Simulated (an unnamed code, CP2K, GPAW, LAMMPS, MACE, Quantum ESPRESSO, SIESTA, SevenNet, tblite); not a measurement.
**Codes compared on 47In2O3-53ZnO (mol %) with crystalline order left by the classical run (65 atoms)**

Aim: run 47In2O3-53ZnO (mol %) with crystalline order left by the classical run (65 atoms) in several programs and set results side by side. A plane-wave run serves as the reference.

Calculated with Quantum ESPRESSO 7.5; Kohn-Sham DFT, PBE, SSSP efficiency 1.3.0 pseudopotentials, plane waves.

**1. The structure**

The cell holds 65 atoms: 18 In, 10 Zn and 37 O. Cell: a = 9.453 Å, b = 9.453 Å, c = 9.453 Å, α = 90.0°, β = 90.0°, γ = 90.0°. 65 atoms (18 Sc, 10 Zn, 37 O) placed at random at 4.13 g/cm³, melted at 5000 K for 10 ps at fixed volume with the Morse and Coulomb pair potential with partial charges (Pedone, Malavasi, Menziani, Cormack and Segre, J. Phys. Chem. B 110, 11780 (2006)). Quenched from 5000 K to 300 K at 10 K/ps and fixed volume, held 10 ps at zero pressure, then minimised at fixed cell. Then Sc was replaced by In and the cell scaled by 1.027 (the potential has no terms for the new elements, so the cell is a start for a DFT relaxation).

**2. Plane-wave reference**

Contents of pw.in:

```
&control
  calculation = 'scf'
  pseudo_dir = './pseudo'
  outdir = './tmp'
  disk_io = 'none'
  tprnfor = .true.
  tstress = .true.
/
&system
  ibrav = 0
  nat = 65
  ntyp = 3
  ecutwfc = 60
  ecutrho = 480
  nosym = .true.
  occupations = 'smearing'
  smearing = 'fd'
  degauss = 0.003675
/
&electrons
  conv_thr = 3.3e-07
  electron_maxstep = 100
  mixing_beta = 0.4
  mixing_mode = 'plain'
  diagonalization = 'david'
/
ATOMIC_SPECIES
In 114.818 In.upf
Zn 65.380 Zn.upf
O 15.999 O.upf
CELL_PARAMETERS angstrom
9.45319 0.00000 0.00000
0.00000 9.45319 0.00000
0.00000 0.00000 9.45319
ATOMIC_POSITIONS crystal
In 0.59909 0.06464 0.15441
In 0.76346 0.24096 0.90434
In 0.87165 0.21038 0.33382
In 0.10833 0.46170 0.97956
In 0.78730 0.89373 0.90935
In 0.93933 0.06260 0.66730
In 0.28077 0.08839 0.66461
In 0.77796 0.88355 0.37912
In 0.43870 0.59633 0.40579
In 0.60946 0.41584 0.16097
In 0.27404 0.25143 0.28307
In 0.12120 0.74135 0.76424
[... 49 atom lines left out ...]
O 0.44003 0.25135 0.63895
O 0.93133 0.02304 0.44904
O 0.12460 0.92540 0.64676
O 0.07380 0.14947 0.25946
K_POINTS gamma
```

On the command line:

```bash
$ OMP_NUM_THREADS=1 mpirun -np 4 pw.x -in pw.in > output.txt
```

What it wrote:

```text
Program PWSCF
     gamma-point specific algorithms are used
     one sub-group per band group will be used
     scalapack distributed-memory algorithm (size of sub-group:  2*  2 procs)
     Parallelization info
     sticks:   dense  smooth     PW     G-vecs:    dense   smooth      PW
     Min        3049    1526    382               253080    89506   11178
     Max        3054    1528    386               253082    89508   11179
     Sum       12209    6109   1533              1012325   358029   44713
     bravais-lattice index     =            0
     lattice parameter (alat)  =      17.8639  a.u.
     unit-cell volume          =    5700.7469 (a.u.)^3
     number of atoms/cell      =           65
     number of atomic types    =            3
     number of electrons       =       656.00
[... lines left out ...]
     scf convergence threshold =      3.3E-07
[... lines left out ...]
     number of k points=     1  Fermi-Dirac smearing, width (Ry)=  0.0037
[... lines left out ...]
     total energy              =   -8759.82396581 Ry
[... lines left out ...]
     total energy              =   -8764.94135609 Ry
[... lines left out ...]
     total energy              =   -8765.35666819 Ry
[... lines left out ...]
     total energy              =   -8765.42245422 Ry
[... lines left out ...]
     total energy              =   -8765.42245714 Ry
[... lines left out ...]
   -69.3639 -69.3257 -69.3074 -69.3034 -69.2562 -69.2349 -69.2010 -69.1764
   -69.1746 -69.1404 -69.0722 -69.0504 -69.0426 -69.0341 -69.0320 -69.0292
   -69.0167 -69.0040 -69.0027 -68.9940 -68.9838 -68.9809 -68.9633 -68.9623
[...]
17.1914  17.2364  17.2657  17.2974  17.4244  17.6347  17.6923  17.7101
    17.7252  17.8111  17.9040  17.9575  18.0348  18.1007  18.2326  18.2912
    18.4200  18.4606
     the Fermi energy is     8.7846 ev
!    total energy              =   -8765.42245784 Ry
     estimated scf accuracy    <       0.00000032 Ry
     smearing contrib. (-TS)   =      -0.00201073 Ry
     internal energy E=F+TS    =   -8765.42044710 Ry
     The total energy is F=E-TS. E is the sum of the following terms:
     one-electron contribution =   -5764.72031208 Ry
     hartree contribution      =    3339.45736967 Ry
     xc contribution           =   -1558.55737203 Ry
     ewald contribution        =   -4429.40588289 Ry
     one-center paw contrib.   =    -352.19424977 Ry
     convergence has been achieved in  12 iterations
     Forces acting on atoms (cartesian axes, Ry/au):
     atom    1 type  1   force =    -0.00566599   -0.00646679   -0.00378104
     atom    2 type  1   force =    -0.00576096   -0.00817065   -0.00807203
     atom    3 type  1   force =     0.00033059    0.02100546   -0.00869614
[...]
atom   64 type  3   force =    -0.00168736   -0.01146023   -0.02374136
     atom   65 type  3   force =     0.00294475   -0.01028441    0.00410752
     Total force =     0.159980     Total SCF correction =     0.002518
     Computing stress (Cartesian axis) and pressure
          total   stress  (Ry/bohr**3)                   (kbar)     P=       22.65
   0.00014557   0.00002463  -0.00002304           21.41        3.62       -3.39
   0.00002463   0.00023116  -0.00005108            3.62       34.00       -7.51
  -0.00002304  -0.00005108   0.00008520           -3.39       -7.51       12.53
     Message from routine punch:
     Nothing written, as per user request (disk_io='none')
```

Elapsed: 2.6 min, on 4 MPI ranks of Arm Neoverse V2, shared host; peak memory 2.6 GiB; 11 min of CPU time.

Banners, paths, timers and routine set-up lines are dropped from the logs unmarked, and long logs keep their key lines alone; longer cuts are marked.

Numbers from this run:

```
r.m.s. force component : 0.2946 eV/Å
longest force          : 1.109 eV/Å
pressure               : 2.265 GPa
```

**3. Local order**

g(r), total and by pair (bins of 0.2 Å):

| r (Å) | total | O-O | O-In | O-Zn | In-In | In-Zn | Zn-Zn |
| --- | --- | --- | --- | --- | --- | --- | --- |
| 1.90 | 0.04 | 0.00 | 0.00 | 0.23 | 0.00 | 0.00 | 0.00 |
| 2.10 | 3.60 | 0.00 | 7.41 | 7.21 | 0.00 | 0.00 | 0.00 |
| 2.30 | 1.42 | 0.00 | 3.12 | 2.47 | 0.00 | 0.00 | 0.00 |
| 2.50 | 0.21 | 0.16 | 0.16 | 0.45 | 0.00 | 0.28 | 0.00 |
| 2.70 | 0.13 | 0.40 | 0.00 | 0.00 | 0.00 | 0.00 | 0.00 |
| 2.90 | 0.97 | 2.42 | 0.12 | 0.42 | 0.00 | 0.42 | 1.54 |
| 3.10 | 1.47 | 2.90 | 0.11 | 0.19 | 0.21 | 3.67 | 5.53 |
| 3.30 | 1.71 | 2.96 | 0.14 | 0.08 | 4.83 | 2.96 | 3.04 |
| 3.50 | 0.82 | 1.06 | 0.12 | 0.65 | 1.84 | 1.84 | 1.11 |
| 3.70 | 0.88 | 0.66 | 0.79 | 0.91 | 1.81 | 1.25 | 0.48 |
| 3.90 | 1.23 | 0.29 | 2.12 | 1.79 | 1.24 | 0.48 | 0.88 |
| 4.10 | 0.92 | 0.41 | 1.57 | 1.20 | 0.62 | 0.34 | 0.41 |
| 4.30 | 0.71 | 1.00 | 0.52 | 0.64 | 0.78 | 0.61 | 0.00 |
| 4.50 | 0.51 | 0.66 | 0.52 | 0.27 | 0.31 | 0.56 | 0.66 |

Bonds by pair of elements; cutoffs follow the first minimum of g(r), held within bounds set by covalent radii, and pairs that aren't listed don't count as bonded (cutoffs were set anew for this text, so counts can differ from the run's own analysis):

| pair A-B | cutoff (Å) | bonds | mean length (Å) | spread (Å) | shortest (Å) | B about A | A about B |
| --- | --- | --- | --- | --- | --- | --- | --- |
| O-In | 2.73 | 100 | 2.18 | 0.072 | 2.04 | 2.70 | 5.56 |
| O-Zn | 2.5 | 53 | 2.17 | 0.114 | 1.99 | 1.43 | 5.3 |

How many atoms have how many bonded neighbours:

| element | mean | 3 | 4 | 5 | 6 |
| --- | --- | --- | --- | --- | --- |
| In | 5.56 | 0 | 2 | 4 | 12 |
| O | 4.13 | 1 | 31 | 4 | 1 |
| Zn | 5.3 | 0 | 1 | 5 | 4 |

**4. What was run beside it**

The programs:
- CP2K 2026.2: Gaussian basis with GTH pseudopotentials and a plane-wave density; labels give functional, basis (MOLOPT sets; SR short-range, UZH the newer set with its own potentials), grid cutoff/relative cutoff and solver (OT: orbital transformation; TRS4, TC2, SIGN: linear-scaling purification with its sparsity filter), or its built-in tight binding.
- GPAW 26.7.0: PAW with atomic orbitals (LCAO), plane waves or a real-space grid of spacing h.
- MACE: machine-learned potential, published weights.
- SIESTA 5.4.2: numerical atomic orbitals, whose automatically made sets are far from complete, with PseudoDojo norm-conserving potentials that we converted to its format (checked against plane waves on the same files for H, C, O, Si, Ge and Ca alone); labels give functional, basis size, energy shift and mesh cutoff.
- SevenNet: machine-learned potential, published weights.
- tblite 0.8.0: extended tight binding, driven from Python.

All use the same cell and atoms; the electronic-structure runs use the same k-mesh, and an electronic temperature of 580 K (0.05 eV) where levels are smeared.

Differences are against the plane-wave reference, forces as r.m.s. over components; share is that over the reference's r.m.s. force, slope the least-squares factor from reference forces to these. Total energies of different programs have different zeros and aren't compared.

| run | Δ force, r.m.s. (meV/Å) | share (%) | slope | Δ pressure (GPa) | cores | CPU time | memory (GiB) |
| --- | --- | --- | --- | --- | --- | --- | --- |
| reference | - | - | - | - | 4 | 11 min | 2.6 |
| CP2K PBE, DZVP-MOLOPT-SR, 800/50 Ry, diagonalisation | 40.8 | 13.8 | 1.083 | 2.15 | 4 | - | - |
| CP2K PBE, SZV-MOLOPT-SR, 800/50 Ry, diagonalisation (coarse) | 243 | 82.7 | 1.496 | 11.2 | 2 | - | - |
| GPAW PBE, LCAO dzp, h 0.18 Å | 59.7 | 20.3 | 1.083 | - | 1 | - | - |
| GPAW PBE, LCAO dzp, h 0.18 Å, other mixer settings | 59.2 | 20.1 | 1.085 | - | 1 | - | - |
| GPAW PBE, LCAO sz(dzp), h 0.18 Å (coarse) | 161 | 54.8 | 1.141 | - | 1 | - | - |
| GPAW PBE, LCAO szp(dzp), h 0.18 Å (coarse) | 81.0 | 27.5 | 1.078 | - | 1 | - | - |
| GPAW PBE, grid h 0.24 Å (coarse) | 228 | 77.3 | 0.975 | - | 2 | - | - |
| MACE MP-0b2 small potential | 81.9 | 27.8 | 0.905 | 0.800 | 1 | - | - |
| MACE MPA-0 medium potential | 65.7 | 22.3 | 0.931 | 0.153 | 1 | - | - |
| SIESTA PBE, DZP, shift 0.01 Ry, mesh 100 Ry (coarse) | 94.6 | 32.1 | 1.145 | 0.107 | 1 | - | - |
| SIESTA PBE, DZP, shift 0.01 Ry, mesh 500 Ry | 91.2 | 31.0 | 1.137 | -0.349 | 2 | - | - |
| SIESTA PBE, DZP, shift 0.02 Ry, mesh 500 Ry | 101 | 34.3 | 1.063 | -4.46 | 2 | - | - |
| SIESTA PBE, SZ, shift 0.01 Ry, mesh 500 Ry (coarse) | 410 | 139 | 1.750 | -0.368 | 1 | - | - |
| SIESTA PBE, SZ, shift 0.02 Ry, mesh 500 Ry (coarse) | 430 | 146 | 1.664 | -11.2 | 1 | - | - |
| SIESTA PBE, SZP, shift 0.01 Ry, mesh 500 Ry (coarse) | 132 | 44.7 | 1.231 | 0.362 | 2 | - | - |
| SevenNet 0 potential | 69.5 | 23.6 | 0.921 | 0.710 | 1 | - | - |
| tblite GFN2-xTB | 201 | 68.3 | 0.569 | -10.6 | 1 | - | - |

Rows marked coarse were listed beforehand as settings not expected to be converged; some can still land near the reference.

CPU time is summed over cores on a shared host, where runs went side by side, so it is rough. Memory under MPI is the largest rank's times the ranks.

Left out of this page: tblite GFN1-xTB (killed or ended with an error); QE PBE, sssp-1.3.0-efficiency, 60/480 Ry (killed or ended with an error).

Runs without a result: CP2K GFN1-xTB, diagonalisation (not converged, the SCF not settling).

Mean charges by element (e), by run and scheme:

| run | scheme | In | Zn | O |
| --- | --- | --- | --- | --- |
| CP2K PBE, DZVP-MOLOPT-SR, 800/50 Ry, diagonalisation | Mulliken | +0.96 | +0.57 | -0.62 |
| SIESTA PBE, DZP, shift 0.01 Ry, mesh 500 Ry | Hirshfeld | +0.38 | +0.74 | -0.39 |
| SIESTA PBE, DZP, shift 0.02 Ry, mesh 500 Ry | Hirshfeld | +0.34 | +0.74 | -0.37 |
| tblite GFN2-xTB | Mulliken | +0.48 | +0.40 | -0.34 |

Within one program, basis, potentials and functional, energies share a zero. Each run against its twin at the usual cutoff or grid and solver:

| run | twin | Δ energy (meV/atom) | Δ force, r.m.s. (meV/Å) |
| --- | --- | --- | --- |
| GPAW PBE, LCAO dzp, h 0.18 Å, other mixer settings | LCAO dzp, h 0.18 Å | 0 | 4.94 |
| SIESTA PBE, DZP, shift 0.01 Ry, mesh 100 Ry | DZP, shift 0.01 Ry, mesh 500 Ry | -19.4 | 20.3 |

**5. Results**

- reference r.m.s. force component: 0.295 eV/Å
- nearest in forces: CP2K PBE, DZVP-MOLOPT-SR, 800/50 Ry, diagonalisation, 14 %
- farthest in forces: SIESTA PBE, SZ, shift 0.02 Ry, mesh 500 Ry (coarse), 146 %

In words: The PBE runs in local orbitals, coarse settings apart, differ by 14 % (CP2K PBE, DZVP-MOLOPT-SR, 800/50 Ry, diagonalisation) to 34 % (SIESTA PBE, DZP, shift 0.02 Ry, mesh 500 Ry); basis, grid and potentials can all enter. Tight binding differs by 68 % (tblite GFN2-xTB); it is another model, with fitted parameters of its own, and the xTB methods hold dispersion. Machine-learned potentials differ by 22 % (MACE MPA-0 medium potential) to 28 % (MACE MP-0b2 small potential); they were trained on other programs' data. tblite GFN2-xTB needed 92 SCF steps. Runs with settings chosen to be coarse differ by 28 % (GPAW PBE, LCAO szp(dzp), h 0.18 Å) to 146 % (SIESTA PBE, SZ, shift 0.02 Ry, mesh 500 Ry), their programs' other errors included. Of the electronic-structure runs, GPAW PBE, LCAO dzp, h 0.18 Å, other mixer settings is among the nearest, at 20 %. SIESTA PBE, DZP, shift 0.01 Ry, mesh 100 Ry stiffens the forces by a factor of 1.14 while following their directions (correlation 0.970). In pressure, CP2K PBE, SZV-MOLOPT-SR, 800/50 Ry, diagonalisation misses by +11.2 GPa, at the same functional. Charges hang on model, scheme and program or settings: among these rows the mean for In runs from +0.34 to +0.96 e. In the reference: first main peaks of g(r), for some of the pairs, lie near 3.2 Å (O-O), 2.2 Å (O-In), 2.1 Å (O-Zn), 3.3 Å (In-In), 3.2 Å (In-Zn) and 3.1 Å (Zn-Zn). Periodic xTB results under one method name differ between programs and library versions. The potentials hold different valence shells: 656 electrons in the reference, 576 in CP2K with SZV-MOLOPT-SR and 576 in GPAW; this bears on differences. The reference's pressure holds the uncorrected Pulay stress of its 60 Ry basis, so small pressure differences, and their order, may be the reference's own error. Machine-learned potentials mimic data converged in k, so the reference's own k-point error enters their differences. The quench rate of 10 K/ps is many orders above laboratory rates, so the cell is likely richer in defects and strain than a real sample. The network of bonds at the start is that of the classical potential that made the cell, and needn't be the one that DFT or experiment would give. The reference's pressure of 2.3 GPa belongs to a cell and atoms that aren't relaxed at this level. The electronic-structure runs sample only Γ, in a cell whose shortest periodic width is 9 Å.

[Also dropped from logs without a mark: logging warnings of Python, and SIESTA's first energy breakdown and zero terms.]

[Logs are printed without paths, hosts, clocks, repeated set-up lines and the standing remarks that a program may print on its own settings, such as how far it seeks lower states.]

[Hosts, paths, dates, database ids (printed as entryN), source tags and the programs' standing remarks are cut or masked in the printed files.]
